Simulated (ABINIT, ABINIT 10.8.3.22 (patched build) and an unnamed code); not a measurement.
## NaCl (Fm-3m): one GW calculation in two programs

Wanted: a cross-check of GW on NaCl (Fm-3m) between programs and kinds of potentials.

Program: ABINIT 10.8.3.22 (patched build) and the unnamed code. Level of theory: PBE and many-body steps on it, plane waves. Results are calculated unless marked as measured.

The database entry behind the starting cell differs from later determinations by our own check (an axis about 0.4 % short against later determinations), so it need not match the best structure at ambient conditions.

## (1) Set-up

It takes space group Fm-3m (No. 225, cubic). The conventional cell has a = 5.620 Å, b = 5.620 Å, c = 5.620 Å, α = 90.00°, β = 90.00°, γ = 90.00°. Nearest to Na lie 6 Cl at 2.81 Å. Nearest to Cl lie 6 Na at 2.81 Å. Farther neighbours and most contacts between anions are not listed.

The cell and positions come from the Crystallography Open Database and are kept as given unless a step says otherwise.

## (2) Empty states on the mesh, 4×4×4 mesh, 88 bands

This step: ABINIT 10.8.3.22 (patched build); DFT, PBE, plane waves, norm-conserving pseudopotentials.

The sums over transitions need many empty states on a uniform mesh; this step solves for them.

run.abi reads:

```
acell 3*1.0 Angstrom
rprim 
  0.000000000000 2.810000000000 2.810000000000
  2.810000000000 0.000000000000 2.810000000000
  2.810000000000 2.810000000000 0.000000000000
ntypat 2
znucl 11 17
natom 2
typat 1 2
xred 
  0.000000000000 0.000000000000 0.000000000000
  0.500000000000 0.500000000000 0.500000000000
pp_dirpath "pseudos"
pseudos "Na.upf, Cl.upf"
ecut 38
ngkpt 4 4 4
nshiftk 1
shiftk 0 0 0
kptopt 1
chksymbreak 0
iscf -2
irdden 1
istwfk *1
nband 88
nbdbuf 8
tolwfr 1e-09
nstep 60
prtvol 0
indata_prefix "in"
outdata_prefix "out"
tmpdata_prefix "tmp"
```

Started as:

```bash
$ abinit run.abi > log
```

Numbers of over 12 decimals in the logs are rounded to 6 here.

The log of the run:

```text
.Version 10.8.3.22 of ABINIT. v10.8.2 released Aug 2026.

 Symmetries : space group Fm -3 m (#225); Bravais cF (face-center cubic)
[... echo of the input left out ...]
== DATASET  1 ==================================================================
-   mpi_nproc: 1, omp_nthreads: -1 (-1 if OMP is not activated)

--- !DatasetInfo
iteration_state: {dtset: 1, }
dimensions: {natom: 2, nkpt: 8, mband: 88, nsppol: 1, nspinor: 1, nspden: 1, mpw: 3383, }
cutoff_energies: {ecut:  38.0, pawecutdg:  -1.0, }
[...]
2.80427    2.88683    2.90839    2.90839    2.90839    2.91871    2.91871    2.91871
   3.02479    3.02479    3.02479    3.04581    3.10904    3.10905    3.18257    3.18592
 prteigrs : prtvol=0 or 1, do not print more k-points.

== END DATASET(S) ==============================================================
================================================================================

 -outvars: echo values of variables after computation  --------
            nband          88
             nkpt           8
          spgroup         225
 [... the other variables as echoed above ...]

 Calculation completed.
```

It took 52 s on 1 MPI rank of Arm Neoverse V1, shared host; peak memory 0.1 GiB.

This step gave:

```yaml
gap: 5.150 eV
k_of_the_valence_top: 0, 0, 0
k_of_the_conduction_bottom: 0, 0, 0
least_direct_gap: 5.150 eV
k_points_computed: 8
lowest_point_of_the_top_converged_band_above_the_valence_top: 76.1511 eV
```

On this mesh the gap is 5.150 eV.

The density comes from a self-consistent run that is not shown.

## (3) Screening, 4×4×4 mesh, 37 bands, screening to 114.3 eV

The RPA dielectric matrix is built and inverted for each q.

This step: RPA screening on PBE, plane waves, norm-conserving pseudopotentials.

Edit run.abi of step 2 so:

```diff
@@ -20,10 +20,11 @@
 chksymbreak 0
-iscf -2
-irdden 1
 istwfk *1
-nband 88
-nbdbuf 8
-tolwfr 1e-09
-nstep 60
-prtvol 0
+occopt 1
+irdwfk 1
+optdriver 3
+nband 37
+ecuteps 4.2
+inclvkb 2
+awtr 1
+symchi 1
 indata_prefix "in"
```

Started as:

```bash
$ abinit run.abi > log
```

The log of the run:

```text
.Version 10.8.3.22 of ABINIT. v10.8.2 released Aug 2026.

 Symmetries : space group Fm -3 m (#225); Bravais cF (face-center cubic)
[... echo of the input left out ...]
== DATASET  1 ==================================================================
-   mpi_nproc: 1, omp_nthreads: -1 (-1 if OMP is not activated)

--- !DatasetInfo
iteration_state: {dtset: 1, }
dimensions: {natom: 2, nkpt: 8, mband: 37, nsppol: 1, nspinor: 1, nspden: 1, mpw: 3383, }
cutoff_energies: {ecut:  38.0, pawecutdg:  -1.0, }
electrons: {nelect:   1.60000000E+01, charge:   0.00000000E+00, occopt:   1.00000000E+00, tsmear:   1.00000000E-02, }

 SCREENING: Calculation of the susceptibility and dielectric matrices

 Based on a program developped by R.W. Godby, V. Olevano, G. Onida, and L. Reining.
 Incorporated in ABINIT by V. Olevano, G.-M. Rignanese, and M. Torrent.
.Using double precision arithmetic ; gwpc =  8

[... cell and pseudopotentials left out ...]
--------------------------------------------------------------------------------

 ==== K-mesh for the wavefunctions ====
 Number of points in the irreducible wedge :     8
[... list of points left out ...]
 Together with 48 symmetry operations and time-reversal symmetry
 yields    64 points in the full Brillouin Zone.

 ==== Q-mesh for the screening function ====
 Number of points in the irreducible wedge :     8
[... list of points left out ...]
 Together with 48 symmetry operations and time-reversal symmetry
 yields    64 points in the full Brillouin Zone.

 setmesh: FFT mesh size selected  =    27x   27x   27
          total number of points  =        19683

 vcoul_init : cutoff-mode = AUXILIARY_FUNCTION
 q-points for optical limit:   1
     1)      0.000010    0.000020    0.000030

- screening: taking advantage of time-reversal symmetry
- Maximum band index for partially occupied states nbvw = 8
- Remaining bands to be divided among processors   nbcw = 29
- Number of bands treated by each node ~29

 Number of electrons calculated from density =   16.0000; Expected =   16.0000
 average of density, n =  0.053429
 r_s =    1.6471
 omega_plasma =   22.2968 [eV]

 calculating chi0 at frequencies [eV] :
  1    0.000000E+00    0.000000E+00
  2    0.000000E+00    2.229681E+01

--------------------------------------------------------------------------------
  q-point number  1        q = ( 0.000000, 0.000000, 0.000000) [r.l.u.]
--------------------------------------------------------------------------------
[... chi0 elements left out ...]
 For q-point:  0.000010 0.000020 0.000030
  dielectric constant =   2.3604
  dielectric constant without local fields =   2.7744

  Average fulfillment of the sum rule on Im[epsilon] for q-point    1 :     35.73  [%]
[... wings left out ...]
  q-point number  2        q = ( 0.250000, 0.000000, 0.000000) [r.l.u.]
--------------------------------------------------------------------------------
[... chi0 elements left out ...]
  Average fulfillment of the sum rule on Im[epsilon] for q-point    2 :     49.23  [%]

 [... 6 further q-points ...]
```

Run time: 14 s. Hardware: 1 MPI rank; peak memory 0.19 GiB.

This step gave:

* ε∞ with local fields, on this mesh, along the program's q direction: 2.360
* the same without local fields: 2.774
* plasma frequency: 22.30 eV
* plane waves in the screening matrix: 113

Local fields lower ε∞ by 15 %. On a Γ-centred mesh this coarse the value itself is usually too large, while a short band sum pulls it down.

## (4) ABINIT, norm-conserving, Godby-Needs plasmon pole

The self-energy is evaluated for the states that the input lists, and the levels follow from it, in one-shot runs by the linearised quasiparticle equation.

This step: G0W0 on PBE, plane waves, norm-conserving pseudopotentials.

Edit run.abi of step 3 so:

```diff
@@ -23,8 +23,15 @@
 irdwfk 1
-optdriver 3
+optdriver 4
 nband 37
+gwcalctyp 0
+ecutsigx 38
+symsigma 1
+nkptgw 1
+kptgw 
+  0.0000000000 0.0000000000 0.0000000000
+bdgw 
+  6 12
 ecuteps 4.2
-inclvkb 2
-awtr 1
-symchi 1
+irdscr 1
+ppmodel 1
 indata_prefix "in"
```

Started as:

```bash
$ abinit run.abi > log
```

The log of the run:

```text
.Version 10.8.3.22 of ABINIT. v10.8.2 released Aug 2026.

 Symmetries : space group Fm -3 m (#225); Bravais cF (face-center cubic)
[... echo of the input left out ...]
== DATASET  1 ==================================================================
-   mpi_nproc: 1, omp_nthreads: -1 (-1 if OMP is not activated)

--- !DatasetInfo
iteration_state: {dtset: 1, }
dimensions: {natom: 2, nkpt: 8, mband: 37, nsppol: 1, nspinor: 1, nspden: 1, mpw: 3383, }
cutoff_energies: {ecut:  38.0, pawecutdg:  -1.0, }
electrons: {nelect:   1.60000000E+01, charge:   0.00000000E+00, occopt:   1.00000000E+00, tsmear:   1.00000000E-02, }

 SIGMA: Calculation of the GW corrections

 Based on a program developped by R.W. Godby, V. Olevano, G. Onida, and L. Reining.
 Incorporated in ABINIT by V. Olevano, G.-M. Rignanese, and M. Torrent.
.Using double precision arithmetic ; gwpc =  8

[... cell and pseudopotentials left out ...]
--------------------------------------------------------------------------------

 ==== K-mesh for the wavefunctions ====
 Number of points in the irreducible wedge :     8
[... list of points left out ...]
 Together with 48 symmetry operations and time-reversal symmetry
 yields    64 points in the full Brillouin Zone.

 ==== Q-mesh for screening function ====
 Number of points in the irreducible wedge :     8
[... list of points left out ...]
 Together with 48 symmetry operations and time-reversal symmetry
 yields    64 points in the full Brillouin Zone.

 vcoul_init : cutoff-mode = AUXILIARY_FUNCTION
 q-points for optical limit:   1
     1)      0.000010    0.000020    0.000030
 setmesh: FFT mesh size selected  =    45x   45x   45
          total number of points  =        91125

 Number of electrons calculated from density =   16.0000; Expected =   16.0000
 average of density, n =  0.053429
 r_s =    1.6471
 omega_plasma =   22.2968 [eV]

 === KS Band Gaps ===
  >>>> For spin  1
   Minimum direct gap =   5.1497 [eV], located at k-point      :   0.0000  0.0000  0.0000
   Fundamental gap    =   5.1497 [eV], Top of valence bands at :   0.0000  0.0000  0.0000
                                       Bottom of conduction at :   0.0000  0.0000  0.0000
 SIGMA fundamental parameters:
 PLASMON POLE MODEL  1
 number of plane-waves for SigmaX                 3383
 number of plane-waves for SigmaC and W            113
 number of plane-waves for wavefunctions          3383
 number of bands                                    37
 number of independent spin polarizations            1
 number of spinorial components                      1
 number of k-points in IBZ                           8
 number of q-points in IBZ                           8
 number of symmetry operations                      48
 number of k-points in BZ                           64
 number of q-points in BZ                           64
 number of frequencies for dSigma/dE                 9
 frequency step for dSigma/dE [eV]                0.25
 number of omega for Sigma on real axis              0
 max omega for Sigma on real axis  [eV]           0.00
 zcut for avoiding poles [eV]                     0.10

 EPSILON^-1 parameters (SCR file):
 dimension of the eps^-1 matrix on file            113
 dimension of the eps^-1 matrix used               113
 number of plane-waves for wavefunctions          3383
 number of bands                                    37
 number of q-points in IBZ                           8
 number of frequencies                               2
 number of real frequencies                          1
 number of imag frequencies                          1

 matrix elements of self-energy operator (all in [eV])

 Perturbative Calculation

--- !SelfEnergy_ee
iteration_state: {dtset: 1, }
kpoint     : [   0.000,    0.000,    0.000, ]
spin       : 1
KS_gap     :    5.150
QP_gap     :    7.917
Delta_QP_KS:    2.767
data: !SigmaeeData |
     Band     E0 <VxcDFT>   SigX SigC(E0)      Z dSigC/dE  Sig(E)    E-E0       E
        6  -0.539 -14.493 -18.927   2.387   0.816  -0.226 -16.163  -1.669  -2.208
        7  -0.539 -14.493 -18.927   2.387   0.816  -0.226 -16.163  -1.669  -2.208
        8  -0.539 -14.493 -18.927   2.387   0.816  -0.226 -16.163  -1.669  -2.208
        9   4.611  -8.178  -4.163  -2.748   0.867  -0.154  -7.080   1.098   5.709
       10  10.523  -8.376  -3.599  -2.834   0.860  -0.163  -6.706   1.671  12.194
       11  10.523  -8.376  -3.599  -2.834   0.860  -0.163  -6.706   1.671  12.194
       12  10.523  -8.376  -3.599  -2.834   0.860  -0.163  -6.706   1.671  12.194

== END DATASET(S) ==============================================================
================================================================================

 -outvars: echo values of variables after computation  --------
           etotal      0.0000000000E+00
            nband          37
             nkpt           8
          spgroup         225
 [... the other variables as echoed above ...]

 Calculation completed.
```

Wall time 4.3 s (1 MPI rank); peak memory 0.23 GiB.

Numbers from this step:

```yaml
g0w0_gap_on_the_points_computed: 7.917 eV
starting_gap_on_the_mesh: 5.150 eV
k_of_the_valence_top: 0, 0, 0
k_of_the_conduction_bottom: 0, 0, 0
z_at_the_valence_top: 0.816
z_at_the_conduction_bottom: 0.867
least_direct_g0w0_gap_on_the_computed_points: 7.917 eV
```

The gap on the mesh goes from 5.15 eV to 7.92 eV, a correction of +2.77 eV.

## (5) Screening, 4×4×4 mesh, 37 bands, screening to 114.3 eV

This step: RPA screening on PBE, plane waves, norm-conserving pseudopotentials.

Edit run.abi of step 4 so:

```diff
@@ -23,15 +23,14 @@
 irdwfk 1
-optdriver 4
+optdriver 3
 nband 37
-gwcalctyp 0
-ecutsigx 38
-symsigma 1
-nkptgw 1
-kptgw 
-  0.0000000000 0.0000000000 0.0000000000
-bdgw 
-  6 12
 ecuteps 4.2
-irdscr 1
-ppmodel 1
+inclvkb 2
+awtr 1
+symchi 1
+gwcalctyp 2
+nfreqre 16
+freqremax 40 eV
+nfreqim 8
+spmeth 1
+nomegasf 120
 indata_prefix "in"
```

Started as:

```bash
$ abinit run.abi > log
```

The log of the run:

```text
.Version 10.8.3.22 of ABINIT. v10.8.2 released Aug 2026.

 Symmetries : space group Fm -3 m (#225); Bravais cF (face-center cubic)
[... echo of the input left out ...]
== DATASET  1 ==================================================================
-   mpi_nproc: 1, omp_nthreads: -1 (-1 if OMP is not activated)

--- !DatasetInfo
iteration_state: {dtset: 1, }
dimensions: {natom: 2, nkpt: 8, mband: 37, nsppol: 1, nspinor: 1, nspden: 1, mpw: 3383, }
cutoff_energies: {ecut:  38.0, pawecutdg:  -1.0, }
electrons: {nelect:   1.60000000E+01, charge:   0.00000000E+00, occopt:   1.00000000E+00, tsmear:   1.00000000E-02, }

 SCREENING: Calculation of the susceptibility and dielectric matrices

 Based on a program developped by R.W. Godby, V. Olevano, G. Onida, and L. Reining.
 Incorporated in ABINIT by V. Olevano, G.-M. Rignanese, and M. Torrent.
.Using double precision arithmetic ; gwpc =  8

[... cell and pseudopotentials left out ...]
--------------------------------------------------------------------------------

 ==== K-mesh for the wavefunctions ====
 Number of points in the irreducible wedge :     8
[... list of points left out ...]
 Together with 48 symmetry operations and time-reversal symmetry
 yields    64 points in the full Brillouin Zone.

 ==== Q-mesh for the screening function ====
 Number of points in the irreducible wedge :     8
[... list of points left out ...]
 Together with 48 symmetry operations and time-reversal symmetry
 yields    64 points in the full Brillouin Zone.

 setmesh: FFT mesh size selected  =    27x   27x   27
          total number of points  =        19683

 vcoul_init : cutoff-mode = AUXILIARY_FUNCTION
 q-points for optical limit:   1
     1)      0.000010    0.000020    0.000030

- screening: taking advantage of time-reversal symmetry
- Maximum band index for partially occupied states nbvw = 8
- Remaining bands to be divided among processors   nbcw = 29
- Number of bands treated by each node ~29

 Number of electrons calculated from density =   16.0000; Expected =   16.0000
 average of density, n =  0.053429
 r_s =    1.6471
 omega_plasma =   22.2968 [eV]

 calculating chi0 at frequencies [eV] :
  1    0.000000E+00    0.000000E+00
  2    2.666667E+00    0.000000E+00
  3    5.333333E+00    0.000000E+00
[...]
23    0.000000E+00    5.678611E+01
 24    0.000000E+00    7.995545E+01

--------------------------------------------------------------------------------
  q-point number  1        q = ( 0.000000, 0.000000, 0.000000) [r.l.u.]
--------------------------------------------------------------------------------
[... chi0 elements left out ...]
  [... further frequencies ...]

 No. of calculated frequencies >  15, stop printing
 For q-point:  0.000010 0.000020 0.000030
  dielectric constant =   2.3629
  dielectric constant without local fields =   2.7780

  Average fulfillment of the sum rule on Im[epsilon] for q-point    1 :     35.73  [%]
[... wings left out ...]
  q-point number  2        q = ( 0.250000, 0.000000, 0.000000) [r.l.u.]
--------------------------------------------------------------------------------
[... chi0 elements left out ...]
  [... further frequencies ...]

 No. of calculated frequencies >  15, stop printing
  Average fulfillment of the sum rule on Im[epsilon] for q-point    2 :     49.23  [%]

 [... 6 further q-points ...]
```

Run time: 19 s. Hardware: 1 MPI rank; peak memory 0.21 GiB.

This step gave:

| Quantity | Value |
| --- | --- |
| ε∞ with local fields, on this mesh, along the program's q direction | 2.363 |
| the same without local fields | 2.778 |
| plasma frequency | 22.30 eV |
| plane waves in the screening matrix | 113 |

[end of part 1 of 2]

[Paths, hosts, dates, memory and timing lines, banners, echoed tables and standing remarks are left out of the program output.]

[Logs are printed without paths, hosts, clocks, repeated set-up lines and the standing remarks that a program may print on its own settings, such as how far it seeks lower states.]

[Runs of the session that timed out or met a known fault of the program may be left out.]

[Hosts, paths, dates, database ids (printed as entryN), source tags and the programs' standing remarks are cut or masked in the printed files.]

[G0W0 gaps are taken among the corrected bands and points alone; a level outside them can change the order at an edge.]

[Where the unnamed code stands beside ABINIT at settings called matched, ABINIT's density can come from a denser mesh and the files from another edition; pairs whose starting gaps differed by over 0.03 eV were left out, so agreement reads better than it is.]
